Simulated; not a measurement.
# Charge state +1 of Au_Zn in ZnS (F-43m), part 2 of 2

How does the lattice of ZnS (F-43m) respond to Au_Zn at charge +1, and which states lie at the filling edge? The model is a cell of 54 host atoms with 1 Zn taken out and 1 Au put in.

Plane-wave PAW DFT, r2SCAN; relaxation and single points of a defect supercell at fixed charge in a uniform background.

So far: The structure; Relaxing the atoms, r2SCAN.

### Step 3. Single point

Level of this step: plane-wave PAW DFT, r2SCAN; single point of a charged defect supercell on the structure relaxed with r2SCAN; PAW set soft_1.

Defect states can disperse in a cell of this size, so the energy is taken again at a 2×2×2 shifted mesh, on the relaxed structure. This run also reports how far each state near the gap is spread, and the spin density at the nuclei.

The sampling is now a 2×2×2 shifted mesh.

qp1_M2.point/input.yaml reads:

```yaml
crystal:
  checkpoint: "../qp1_M2.relax.run"
  host: checkpoint
total_charge: 1
basis:
  ecutwfc: 500
  xc_grid: 2
hamiltonian:
  xc: r2scan
  pseudopotentials: { kind: paw, paw: { folder: soft_1 } }
kpoints:
  mp_grid: { grid: [2, 2, 2], shift: [0.5, 0.5, 0.5] }
magnetization:
  spin_polarized: true
  initial_magnetization: 2
  spin_locking: { lock_magnetization: hard }
scf:
  occupations: { method: fermi_dirac, width: 0.01 }
  max_iter: 60
output:
  forces: true
  eigenvalues: true
  charged_corrections:
    epsilon: 6.09
    static_epsilon: 9.21
    defect_position: [0.666667, 0.333333, 0.666667]
  eigenstates: { localisation: true }
  populations: true
  efg: {}
checkpoint:
  read: "../qp1_M2.relax.run"
  write: "../qp1_M2.point.run"
  compress: false
  write_wavefunctions: false
  write_every: 100000
```

Launch:

```sh
$ dft run input.yaml --threads 4 --pin off --max-ram 15073MiB --backend cpu --events-out ev --progress --plain --runs-dir out
```

Numbers of over 12 decimals in the logs are rounded to 6 here.

The log of the run:

```text
[...]
crystal.checkpoint: the structure is that of <dir>, a `relax` run, at its step 7: its result, under r2scan at a charge of 1 e; 54 atoms read, 0 with a starting moment; crystal.structure_sha256 for this input is
Au: output.efg is read without spin–orbit coupling, which moves field gradients at and beside such atoms by some per cent and up to a factor of two; PAW files take it under magnetization.noncollinear and magnetization.spin_orbit
[...]
Crystal: 54 atoms, lattice volume = 1057.178 Å³
Basis set: ecut = 500 eV, 26813 PW (Γ), exchange–correlation on 180×180×180 points (8 copies of the dense FFT grid, shifted against one another)
Bands: 301, of which v1, the nominal top of the filled ones, is band 246 counted from 1 (245 counted from 0)
Symmetry: 1 space group operations
[...]
k-points: 4 of 8 (time reversal used)
[...]
Stability of the state it starts from, as read at its close in the collinear treatment: not read, because the mixer in use, unlike msr1, does not test its closes by its own steps (another_mixer); its run was given moments
Starting moments: Σ|m| = 2 μB on 54 of 54 sites; this step starts from the density that it was given
[...]
SCF iter  14: F=-124145.433914 eV  HF=-124145.433914 eV  |F-HF|=2.24e-9  |Δ(HF+E_count)|=  4.07e-10  Δρ=6.78e-7 (↑6.78e-7 ↓6.71e-7)  dr2=1.65e-8  dr2_τ=1.44e-10  dr2_m=3.35e-10  M=2.000 μB ∫|m|=2.131 μB  ethr=7.87e-12  ⟨swp⟩=3.0  Hψ=6360  notcnv=0
SCF 1 converged in 14 iterations: F = -124145.433914 eV  dr2 = 1.65e-8
[...]
this state was not tested for a lower state beside it, because the mixer in use, unlike msr1, does not test its closes by its own steps (another_mixer; see scf.mixing.algorithm and scf.lower_state_search)
SCF converged after 14 iterations
Magnetization: 2.0000 μB (247.0000 up, 245.0000 down)
Absolute magnetization: 2.1382 μB (∫|ρ↑−ρ↓|, with the PAW one-centre terms)
[...]
Per-site moments (μB) at R_I (Å): [(0.00069492, 0.961019), (0.042924, 0.962907), (0.000769545, 0.957951), [... 51 left out ...]
Free energy (F): -124145.433914 eV
[...]
Internal energy: -124145.433865 eV  (E = F + TS)
E sigma→0 (E₀):  -124145.433890 eV
Entropy (-TS):   -0.000049 eV (-0.001 meV/atom)
Fermi energy:    5.817549 (↑ 7.351404, ↓ 5.743715) eV
[...]
--- Forces (eV/Å), atoms counted from 1 ---
  atom   1  Zn     0.00328341     0.01160327     0.00305997
  atom   2  S     -0.01103751     0.01388183    -0.01100430
  [... 6 atoms left out ...]
  atom   9  Zn     0.05608944     0.09032031     0.04674758
  [... 12 atoms left out ...]
  atom  22  S      0.04413730     0.05090953     0.04211030
  [... 1 atom left out ...]
  atom  24  S     -0.09644779    -0.09189086    -0.26630785
  atom  25  Zn     0.04698579     0.08762372     0.05812561
  [... 2 atoms left out ...]
  atom  28  S     -0.09166240    -0.27373405    -0.08976851
  [... 6 atoms left out ...]
  atom  35  Zn     0.04525923     0.05879364     0.09037995
  [... 1 atom left out ...]
  atom  37  Zn     0.09286588     0.04142992     0.05873416
  [... 2 atoms left out ...]
  atom  40  S     -0.26968513    -0.09149089    -0.09609430
  [... 6 atoms left out ...]
  atom  47  Au     0.14227783     0.14602158     0.13918382
  [... 3 atoms left out ...]
  atom  51  Zn     0.09001975     0.06140431     0.04211933
  [... 3 atoms left out ...]
  max |Σ_I F_I| component: 1.19e-3 eV/Å
--- PAW observables at the nuclei: V_zz in 10²¹ V/m², potentials from the cell's mean, atoms counted from 1 ---
  [... 16 lines on atoms farther from the defect left out ...]
  atom   9  Zn V_zz =    +1.458655   η = 0.5403   by run symmetry: allowed
            electrostatic potential = -3942.560620 V   contact ρ = 169878.547764 e/Å³   contact ρ_s (e/Å³): all electrons -0.259766, valence -0.253313
  [... 24 lines on atoms farther from the defect left out ...]
  atom  22  S  V_zz =    +6.076094   η = 0.0034   by run symmetry: allowed
[...]
atom  24  S  V_zz =    +5.927441   η = 0.1302   by run symmetry: allowed
[...]
atom  25  Zn V_zz =    +1.445324   η = 0.5361   by run symmetry: allowed
[...]
atom  28  S  V_zz =    +5.852851   η = 0.1350   by run symmetry: allowed
[...]
atom  35  Zn V_zz =    +1.451652   η = 0.5331   by run symmetry: allowed
[...]
atom  37  Zn V_zz =    +1.476253   η = 0.5315   by run symmetry: allowed
[...]
atom  40  S  V_zz =    +5.903809   η = 0.1312   by run symmetry: allowed
[...]
atom  47  Au V_zz =    -5.962497   η = 0.0822   by run symmetry: allowed
[...]
atom  51  Zn V_zz =    +1.463822   η = 0.5180   by run symmetry: allowed
[...]
--- Charged-cell corrections in eV (Makov–Payne, q = +1.000 e, ε = 6.090 of the electrons, 9.210 with the ions) ---
[...]
E_corr1          = +0.335193  (monopole, q²α_M/2εL)
  F Makov-Payne    = n/a  (the rows are of the electrons' constant alone; dft place-levels tells what screens the charge)
[...]
--- Band table (eV; the first three rows and the last of 8) ---
[...]
[... further k-points left out ...]
--- Löwdin populations: 54 sites ---
  site symbol       q [e]    m [muB]
     0     Zn     10.6702     0.0001
     1      S      7.0967     0.0623
  [... 6 atoms left out ...]
     8     Zn     10.6695     0.0004
  [... 12 atoms left out ...]
    21      S      6.9060     0.2448
  [... 1 atom left out ...]
    23      S      6.9171     0.2779
    24     Zn     10.6695     0.0004
  [... 2 atoms left out ...]
    27      S      6.9176     0.2754
  [... 6 atoms left out ...]
    34     Zn     10.6695     0.0004
  [... 1 atom left out ...]
    36     Zn     10.6695     0.0004
  [... 2 atoms left out ...]
    39      S      6.9173     0.2771
  [... 6 atoms left out ...]
    46     Au     18.2826     0.3461
  [... 3 atoms left out ...]
    50     Zn     10.6696     0.0004
  [... 3 atoms left out ...]
  spilling = 0.010337 (of n_electrons = 492.000000)
```

Wall time 8.3 min (4 threads of Arm Neoverse V1, shared host); peak memory 8.2 GiB; 32 min of CPU time.

Under r2SCAN at a 2×2×2 shifted mesh the largest force component on this structure is 0.27 eV/Å, so it isn't at rest in these settings.

States next to the filling edge at the first k-point, on the run's own zero (eigenstates.tsv). The participation number counts the atoms that a state is spread over, of 54; bands count from 0.

```csv
spin,band,energy (eV),occupation,participation,largest share on,share
down,239,5.157,1.00,33.3,S14,0.06
down,240,5.247,1.00,35.8,S44,0.05
down,241,5.247,1.00,35.8,S54,0.06
down,242,5.539,1.00,32.3,Au47,0.05
down,243,5.539,1.00,32.2,Au47,0.05
down,244,5.676,1.00,7.7,Au47,0.26
down,245,6.101,0.00,9.3,Au47,0.21
down,246,6.103,0.00,9.3,Au47,0.21
down,247,8.922,0.00,53.1,Au47,0.03
down,248,9.675,0.00,50.1,Zn15,0.03
down,249,9.821,0.00,50.7,Zn13,0.03
up,241,5.190,1.00,35.3,S54,0.05
up,242,5.382,1.00,13.2,Au47,0.18
up,243,5.421,1.00,26.1,Au47,0.09
up,244,5.422,1.00,26.2,S28,0.09
up,245,5.815,1.00,23.0,Au47,0.10
up,246,5.817,1.00,22.8,S28,0.11
up,247,8.879,0.00,51.8,Au47,0.04
up,248,9.644,0.00,49.4,Au47,0.04
up,249,9.778,0.00,47.6,Au47,0.05
up,250,9.958,0.00,35.5,Zn21,0.08
up,251,10.024,0.00,48.5,Zn27,0.04
```

Under r2SCAN at the first k-point of a 2×2×2 shifted mesh, the highest filled state is spin up, spread over 23 of 54 atoms, and the lowest empty one, 0.28 eV above it, is spin down, spread over 9 of 54 atoms.

Valence electrons by atom (Löwdin), nearest atoms first, with the excess over far atoms of the same element, which can also hold differences between inequivalent host sites (the log counts sites from 0):

```csv
atom,distance from the centre (Å),electrons,excess
Au47,0.13,18.283,-
S28,2.40,6.918,-0.191
S24,2.41,6.917,-0.192
S40,2.41,6.917,-0.191
S22,2.52,6.906,-0.203
Zn35,3.81,10.670,-0.001
Zn51,3.82,10.670,-0.001
Zn25,3.82,10.669,-0.001
```

The largest moments in the atoms' spheres: Au47 0.35, S24 0.17, S40 0.17, S28 0.17, S22 0.15, S2 0.04 μB.

Contact couplings A = (2/3) μ0 ge μB gN μN ρs / (2S h), for each element's most abundant magnetic isotope:

```csv
atom,isotope,distance from the centre (Å),contact spin density (e/Å³),A (MHz)
Au47,197Au,0.13,-9.12,-52.6
S24,33S,2.41,0.570,14.5
S40,33S,2.41,0.567,14.4
S28,33S,2.40,0.561,14.3
S22,33S,2.52,0.419,10.7
Zn25,67Zn,3.82,-0.261,-5.4
Zn9,67Zn,3.82,-0.260,-5.4
Zn37,67Zn,3.82,-0.260,-5.4
Zn5,67Zn,3.83,-0.259,-5.4
Zn51,67Zn,3.82,-0.258,-5.4
```

From the caveats of place-levels on the r2SCAN run of this state at a 2×2×2 shifted mesh, each cut to its opening words:

- charge +1 (2 μB): its alignment with the host at atomic sites is doubtful: the mean over the far sites moves by -0.1048 eV from their farther parts to their nearer, more than [...]
- charge +1 (2 μB): flagged: stability check not made

### Step 4. Outcome

```json
{"charge": "+1", "total moment": "2.00 μB, locked in the input", "energy gained in the first finished relaxation of this state as set up": "0.84 eV, from the randomly displaced start", "largest displacement from the ideal sites": "0.19 Å", "neighbours of Au47": "S 2.39, S 2.45, S 2.45, S 2.45, Zn 3.76, Zn 3.77, Zn 3.77, Zn 3.82, Zn 3.82, Zn 3.82, Zn 3.82, Zn 3.82 Å", "correction by place-levels, image charge and alignment (r2SCAN)": "0.31 eV", "move of Au47 off its site": "0.13 Å", "highest filled state at the first k-point": "spin up, spread over 23 of 54 atoms", "lowest empty state at the first k-point": "0.28 eV above it, spin down, spread over 9 of 54 atoms", "largest moment in an atom's sphere": "0.35 μB on Au47"}
```

**Reading.** At charge +1 the cell relaxes by 0.84 eV from its start (a figure that depends in part on that start) in its first finished relaxation; after the last one (r2SCAN) atoms stand up to 0.19 Å from the ideal sites; at the first k-point the highest filled state is spread over 23 of 54 atoms and the lowest empty one lies 0.28 eV above it. place-levels (r2SCAN) holds charge +1 at 0 μB (lowest) and 2 μB (0.02 eV over the lowest), and puts (+1/0) at 0.06 eV above the valence top, with a gap of 2.70 eV. The energy fell by 0.840 eV from the randomly displaced start; against the sites as typed, S22 ends farthest off, by 0.19 Å, once the mean shift is taken out. Keep in mind: r2SCAN makes the gap too small and tends to spread out bound carriers; spin–orbit coupling, which can matter with heavy atoms, is left out; force components of up to 0.27 eV/Å remain in a run at the final settings.

[Logs are printed without paths, hosts, clocks, repeated set-up lines and the standing remarks that a program may print on its own settings, such as how far it seeks lower states.]

[Hosts, paths, dates, database ids (printed as entryN), source tags and the programs' standing remarks are cut or masked in the printed files.]

[A defect's name tells the site on which it was built; relaxed atoms can leave that site.]

[For some hosts the program warned that the k-mesh of the response run may be too coarse for force constants and the static dielectric constant; such warnings are not shown here.]
